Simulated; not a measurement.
**BaF2 (Frankdicksonite): optical spectrum from first principles**

Wanted: where BaF2 (Frankdicksonite) starts to absorb, how strongly, and its refractive index.

Calculated with an electronic-structure code; DFT, PBE, plane-wave PAW, default files, scalar-relativistic, independent-particle optical response without local fields.

### Step 1. The starting structure

It takes space group Fm-3m (No. 225, cubic). Conventional cell: a = 6.200 Å, b = 6.200 Å, c = 6.200 Å, α = 90.00°, β = 90.00°, γ = 90.00°. Nearest to Ba lie 8 F at 2.68 Å. F has 4 Ba at 2.68 Å nearest. Farther neighbours and most contacts between anions are not listed.

### Step 2. Ground state and bands

The self-consistent density comes first; it also tells whether there is a gap, which decides the occupations and the need for a Drude term.

This step: DFT, PBE, plane-wave PAW, default files, scalar-relativistic, ground state.

Contents of input.yaml:

```yaml
crystal:
  lattice:
    - [0.0, 3.10005, 3.10005]
    - [3.10005, 0.0, 3.10005]
    - [3.10005, 3.10005, 0.0]
  atoms:
    - { symbol: Ba, position: [0.0, 0.0, 0.0] }
    - { symbol: F, position: [0.75, 0.75, 0.75] }
    - { symbol: F, position: [0.25, 0.25, 0.25] }
kpoints:
  mp_grid: { grid: [6, 6, 6] }
  band_path:
    path:
      - [[0.0, 0.0, 0.0], [0.5, 0.0, 0.5], [0.5, 0.25, 0.75], [0.375, 0.375, 0.75], [0.0, 0.0, 0.0], [0.5, 0.5, 0.5], [0.625, 0.25, 0.625], [0.5, 0.25, 0.75], [0.5, 0.5, 0.5], [0.375, 0.375, 0.75]]
      - [[0.625, 0.25, 0.625], [0.5, 0.0, 0.5]]
    npoints: 6
scf:
  occupations: { method: fermi_dirac, width: 0.05 }
  n_extra_bands: 7
hamiltonian:
  xc: pbe
  pseudopotentials: { kind: paw }
output:
  forces: true
  stress: true
  populations: true
  write_bands: true
  write_density: true
  write_potential: true
  elf: true
  volumetric_format: npy
```

Run with:

```
dft run input.yaml --threads 4 --pin off --max-ram 8192MiB --backend cpu --events-out ev --progress --plain --runs-dir out
```

Numbers of over 12 decimals in the logs are rounded to 6 here.

What it wrote:

```text
scf.n_extra_bands = 7 over 12 filled bands (N_el = 24.0): the run solves 19 bands
Engine: dft, aarch64-unknown-linux-gnu
Pseudopotentials: kind: paw
Pseudopotential: Ba, paw, valence charge 10, recommended cutoff 420 eV (normal), Ba.paw
Pseudopotential: F, paw, valence charge 7, recommended cutoff 420 eV (normal), F.paw
Functional definition: PBE
  parameter kappa = 0.804
  parameter beta = 0.066725
  exchange = pbe_x(kappa = kappa, mu = beta*pi^2/3)
  correlation = pbe_c(beta = beta)
Crystal: 3 atoms, lattice volume = 59.585 Å³
Basis set: ecut = 420 eV, 1211 PW (Γ), exchange–correlation on 60×60×60 points (8 copies of the dense FFT grid, shifted against one another)
Bands: 19, of which v1, the nominal top of the filled ones, is band 12 counted from 1 (11 counted from 0)
Symmetry: 48 space group operations
Space group: Fm-3m (ITA 225), of the structure as read, at distance tolerance 3.9e-5 Å
k-points: 16 of 216
Non-local potential: Ba, projectors of the file, l = 0: 3, l = 1: 2, l = 2: 2, l = 3: 2
Non-local potential: F, projectors of the file, l = 0: 2, l = 1: 2, l = 2: 1
PAW form: soft (Blöchl's): semilocal exchange-correlation on the pseudo side does not see the compensation charge
PAW one-centre angular grid: Ba, 194 points (default); XC on 64 Gauss nodes
PAW one-centre angular grid: F, 110 points (default); XC on 64 Gauss nodes
Initial density: superposition of atomic densities (neutral atoms: chi_scale 0, normalization atom), corrected by the library's trained network
Initial wavefunctions: pseudopotential atomic-orbital guess
Functional: x = pbe(κ = 0.804, μ = 0.219515), c = pbe(β = 0.066725)
SCF iter   1: F=—  HF=-7572.403734 eV  |F-HF|=—  |Δ(HF+E_count)|=         —  Δρ=1.12e-3  dr2=6.61e-4  ethr=1.77e-3  ⟨swp⟩=7.5  Hψ=2044  notcnv=0  defer=3
preconditioner: auto → none  [insulator: Δε(μ)=6.843 eV  Ē_g=17.881 eV  σ=0.050 eV  W_gap=1.00  n_scr=14 (ndim 8)  ℏωp=23.6 eV  f_vac=0.138  D(μ)=0.00/eV (n_scr^D=0)  ε∞_Penn≈2.7]
SCF iter   2: F=—  HF=-7572.404573 eV  |F-HF|=—  |Δ(HF+E_count)|=   8.39e-4  Δρ=1.95e-3  dr2=1.59e-3  ethr=2.75e-6  ⟨swp⟩=2.0  Hψ=646  notcnv=0  defer=13
SCF iter   3: F=—  HF=-7572.404222 eV  |F-HF|=—  |Δ(HF+E_count)|=   3.51e-4  Δρ=6.69e-4  dr2=2.07e-4  ethr=2.75e-6  ⟨swp⟩=2.1  Hψ=369  notcnv=0  defer=13
SCF iter   4: F=—  HF=-7572.404257 eV  |F-HF|=—  |Δ(HF+E_count)|=   3.44e-5  Δρ=2.35e-4  dr2=2.88e-5  ethr=8.64e-7  ⟨swp⟩=2.7  Hψ=453  notcnv=0  defer=13
SCF iter   5: F=—  HF=-7572.404343 eV  |F-HF|=—  |Δ(HF+E_count)|=   8.60e-5  Δρ=8.35e-5  dr2=3.53e-6  ethr=1.20e-7  ⟨swp⟩=2.5  Hψ=410  notcnv=0  defer=13
SCF iter   6: F=—  HF=-7572.404342 eV  |F-HF|=—  |Δ(HF+E_count)|=   5.34e-7  Δρ=3.95e-5  dr2=8.15e-7  ethr=1.47e-8  ⟨swp⟩=2.0  Hψ=334  notcnv=0  defer=13
SCF iter   7: F=-7572.404342 eV  HF=-7572.404342 eV  |F-HF|=5.44e-8  |Δ(HF+E_count)|=   2.12e-7  Δρ=1.07e-5  dr2=6.07e-8  ethr=4.17e-10  ⟨swp⟩=12.0  Hψ=2489  notcnv=0
SCF 1 converged in 7 iterations: F = -7572.404342 eV  dr2 = 6.07e-8
  greatest PAW one-centre occupation: 0.955 electrons in one spin orbital (limit 2), on the Ba atom at site 0 (counted from 0), in its partial waves of l = 0
NSCF: frozen V_eff on 62 k-points
SCF converged after 7 iterations
Free energy (F): -7572.404342 eV
Harris-Foulkes:  -7572.404342 eV  (|F-HF|=5.44e-8)
Internal energy: -7572.404342 eV  (E = F + TS)
E sigma→0 (E₀):  -7572.404342 eV
Fermi energy:    6.645202 eV
--- Per-component energies (eV) ---
  E_band       = -101.602306
  E_kinetic    = 583.814533
  E_local      = -1550.073946  (includes V_loc(G=0)·N_el)
  E_nonlocal   = 203.535941
  E_hartree    = 585.982876
  E_xc         = -330.125239
  E_vxc        = -343.236566  (∫ρ·V_xc dr)
  E_paw        = -5626.601633  (= ΣΔE_a)
  E_vpaw       = -167.602381  (= ΣTr[D̂ρ^β])
  E_aug_tail   = 0.004137  (compensation charges beyond the density's cutoff)
  E_ewald      = -1438.941011
  E_smearing   = -0.000000  (= −TS)
  E_closure    = 0.000000  (closes the sum)
  Σ components = -7572.404342   (vs F -7572.404342, Δ=0.00e0)
--- Forces (eV/Å), atoms counted from 1 ---
  atom   1  Ba    -0.00000000     0.00000000    -0.00000000
  atom   2  F     -0.00000000    -0.00000000    -0.00000000
  atom   3  F     -0.00000000     0.00000000    -0.00000000
  max |Σ_I F_I| component: 1.39e-17 eV/Å
--- Stress (GPa, compression-positive) ---
        1.270948       0.000000      -0.000000
       -0.000000       1.270948       0.000000
        0.000000      -0.000000       1.270948
  P = ⅓ Tr σ = 1.2709 GPa (12.709 kbar)
--- Band table (eV; the first three rows and the last of 16) ---
  k-point 0: bands = [... 8 lower, 1.6531, 3.0330, 3.0330, 3.0330, 9.9594, 12.3997, 12.3997, 14.5874, ... 3 higher]
  k-point 1: bands = [... 8 lower, 1.9274, 2.8608, 3.0009, 3.0009, 10.5530, 12.3728, 12.3728, 14.2468, ... 3 higher]
  k-point 2: bands = [... 8 lower, 2.4722, 2.5972, 2.9583, 2.9583, 11.6298, 12.3676, 12.3676, 13.4948, ... 3 higher]
  k-point 15: bands = [... 8 lower, 2.7777, 2.7902, 2.8122, 2.9333, 10.6300, 12.5983, 13.1868, 13.7318, ... 3 higher]
--- Löwdin populations: 3 sites ---
  site symbol       q [e]
     0     Ba      8.2027
     1      F      7.7876
     2      F      7.7876
  spilling = 0.009253 (of n_electrons = 24.000000)
```

Wall time 0.97 s (4 threads of Arm Neoverse V1, shared host); peak memory 0.32 GiB.

This step gave:

| Quantity | Value |
| --- | --- |
| free energy | -7572.4043 eV |
| Fermi energy | 6.645 eV |
| gap by band count | 6.851 eV |
| electrons | 24 |
| symmetry operations | 48 |
| pressure | 1.271 GPa |
| gap on the k-mesh | 6.851 eV |
| volume | 59.58 Å³ |
| gap on the path | 6.830 eV |
| least direct gap on the path | 6.926 eV |

There is a gap, 6.83 eV on the path, so no carriers' term is needed. The cell is left with a pressure of 1.3 GPa, as it stands unrelaxed at this level.

The electronic bands at the labelled points (eV, zero at the Fermi level; v1 is the highest filled band, c1 the lowest empty one):

```
    point     v4     v3     v2     v1    c1    c2    c3    c4
        Γ  -4.99  -3.61  -3.61  -3.61  3.31  5.75  5.75  7.94
  halfway  -4.39  -4.38  -3.56  -3.56  4.40  5.76  6.32  6.75
        X  -3.87  -3.84  -3.84  -3.68  3.80  5.57  7.24  8.52
  halfway  -3.87  -3.85  -3.85  -3.70  3.92  5.78  6.76  7.47
        W  -3.86  -3.86  -3.82  -3.73  4.06  6.33  6.43  6.43
  halfway  -3.98  -3.86  -3.73  -3.72  4.06  6.07  6.39  6.91
        K  -4.04  -3.86  -3.74  -3.69  4.06  5.93  6.45  7.22
  halfway  -4.30  -4.14  -3.78  -3.52  4.71  5.59  5.90  7.03
        Γ  -4.99  -3.61  -3.61  -3.61  3.31  5.75  5.75  7.94
  halfway  -4.44  -3.93  -3.67  -3.67  4.47  5.72  5.72  7.28
        L  -4.17  -3.88  -3.69  -3.69  5.66  5.74  5.74  6.03
  halfway  -4.35  -3.84  -3.75  -3.61  4.64  5.95  5.97  6.87
        U  -4.04  -3.86  -3.74  -3.69  4.06  5.93  6.45  7.22
  halfway  -3.98  -3.86  -3.73  -3.72  4.06  6.07  6.39  6.91
        W  -3.86  -3.86  -3.82  -3.73  4.06  6.33  6.43  6.43
  halfway  -4.32  -3.83  -3.75  -3.61  4.51  5.99  6.09  6.80
        L  -4.17  -3.88  -3.69  -3.69  5.66  5.74  5.74  6.03
  halfway  -4.35  -3.84  -3.75  -3.61  4.64  5.95  5.97  6.87
        K  -4.04  -3.86  -3.74  -3.69  4.06  5.93  6.45  7.22
jump to U  -4.04  -3.86  -3.74  -3.69  4.06  5.93  6.45  7.22
  halfway  -3.90  -3.85  -3.81  -3.69  3.86  5.67  6.96  7.91
        X  -3.87  -3.84  -3.84  -3.68  3.80  5.57  7.24  8.52
```

Valence density in the ac plane of a cell with a along [110], b along [-110] and c along [001] of the cube at fractional y = 0.000, with atoms of Ba and F within 0.2 Å of it. It is the smooth field of the valence electrons, not physical close to the nuclei.

Ten steps, logarithmic in the rise over the least value, from '_' (0 e/Å³) to '@' (12 e/Å³), each cell a mean:
```
--++++--..........--++++--==++==::........::==++==
++++==::::::--::::::==++++++==--::::----::::--==++
==--::::--++**++--::::--====--::::==****==::::--==
::....::++%%@@%%++::....::......--**@@@@**--......
______::++%%@@%%++::__________..--##@@@@**--..____
______..--**##++--..____________::==****==::______
________..::--::..______________..::----::..______
__________......____________________....__________
__________________________________________________
__________......__________________........________
______..::======::..____________..--====--..______
______..==##%%##==..__________..::**%%%%++::..____
..__..::++%%@@%%++::____..____..--##@@@@##--..____
--::..::==##%%##==::..::--::::..--**%%%%**--..::::
++==--::::==++==::::--==++====::::--====--::::====
==++==::....::....::==++==++++--::........::--++++
--==++--..______..--++==::==++==::..____..::==++--
```

Electrostatic potential energy in the ac plane of a cell with a along [110], b along [-110] and c along [001] of the cube at fractional y = 0.000, with atoms of Ba and F within 0.2 Å of it. With pseudopotentials it is smooth inside the atoms' cores, unlike the true potential.

Ten even steps from '_' (-37 eV) to '@' (11 eV), each cell a mean:
```
____--##@@@@@@@@@@**--______..++%%@@@@@@@@%%++..__
..::++%%@@@@@@@@@@%%++::....--**%%@@@@@@@@%%**--..
==**##@@@@**==**@@@@##**==++**%%@@%%====%%@@%%**++
%%%%@@@@##..__..##@@@@%%%%%%%%@@@@==____==@@@@%%%%
@@@@@@@@##..__..##@@@@@@@@@@@@@@@@==____==@@@@@@@@
@@@@@@@@@@**--**@@@@@@@@@@@@@@@@@@%%====%%@@@@@@@@
@@@@@@@@@@@@@@@@@@@@@@@@@@@@@@@@@@@@@@@@@@@@@@@@@@
@@@@@@@@@@@@@@@@@@@@@@@@@@@@@@@@@@@@@@@@@@@@@@@@@@
@@@@@@@@@@@@@@@@@@@@@@@@@@@@@@@@@@@@@@@@@@@@@@@@@@
@@@@@@@@@@@@@@@@@@@@@@@@@@@@@@@@@@@@@@@@@@@@@@@@@@
@@@@@@@@@@@@##@@@@@@@@@@@@@@@@@@@@@@%%%%@@@@@@@@@@
@@@@@@@@%%--..--%%@@@@@@@@@@@@@@@@**....**@@@@@@@@
@@@@@@@@##______##@@@@@@@@@@@@@@@@--____--@@@@@@@@
####%%@@%%--..--%%@@%%######%%@@@@++....++@@@@%%##
--==**%%@@%%##%%@@%%**==----++##@@@@####@@@@##++--
__..==##@@@@@@@@@@##==..____::++%%@@@@@@@@%%++::__
____::**%%@@@@@@%%**::______..==%%@@@@@@@@%%==..__
```

(Part 1 of 2 ends here.)

[Logs are printed without paths, hosts, clocks, repeated set-up lines and the standing remarks that a program may print on its own settings, such as how far it seeks lower states.]

[Hosts, paths, dates, database ids (printed as entryN), source tags and the programs' standing remarks are cut or masked in the printed files.]
